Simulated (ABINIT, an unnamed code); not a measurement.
Planning a run of ABINIT 10.8.3.22 (patched build) on AlAs (F-43m). The input:

```
acell 3*1.0 Angstrom
rprim 
  0.000000000000 2.830400000000 2.830400000000
  2.830400000000 0.000000000000 2.830400000000
  2.830400000000 2.830400000000 -0.000000000000
ntypat 2
znucl 13 33
natom 2
typat 1 2
xred 
  0.000000000000 0.000000000000 0.000000000000
  0.250000000000 0.250000000000 0.250000000000
pp_dirpath "pseudos"
pseudos "Al.upf, As.upf"
ecut 34
ngkpt 6 6 6
nshiftk 1
shiftk 0 0 0
kptopt 1
chksymbreak 0
nband 14
occopt 1
tolvrs 1e-10
nstep 60
prtwf 0
optforces 0
optstress 0
indata_prefix "in"
outdata_prefix "out"
tmpdata_prefix "tmp"
```

```sh
abinit run.abi > log
```

Q: How long will it take on 1 MPI rank of Arm Neoverse V2, shared host, and how much memory?

It took 15 s; on shared hardware allow 7.7 s to 31 s. Peak host memory was 0.07 GiB.

[Paths, hosts, dates, memory and timing lines, banners, echoed tables and standing remarks are left out of the program output.]

[Logs are printed without paths, hosts, clocks, repeated set-up lines and the standing remarks that a program may print on its own settings, such as how far it seeks lower states.]

[Runs of the session that timed out or met a known fault of the program may be left out.]

[Hosts, paths, dates, database ids (printed as entryN), source tags and the programs' standing remarks are cut or masked in the printed files.]

[G0W0 gaps are taken among the corrected bands and points alone; a level outside them can change the order at an edge.]

[Where the unnamed code stands beside ABINIT at settings called matched, ABINIT's density can come from a denser mesh and the files from another edition; pairs whose starting gaps differed by over 0.03 eV were left out, so agreement reads better than it is.]
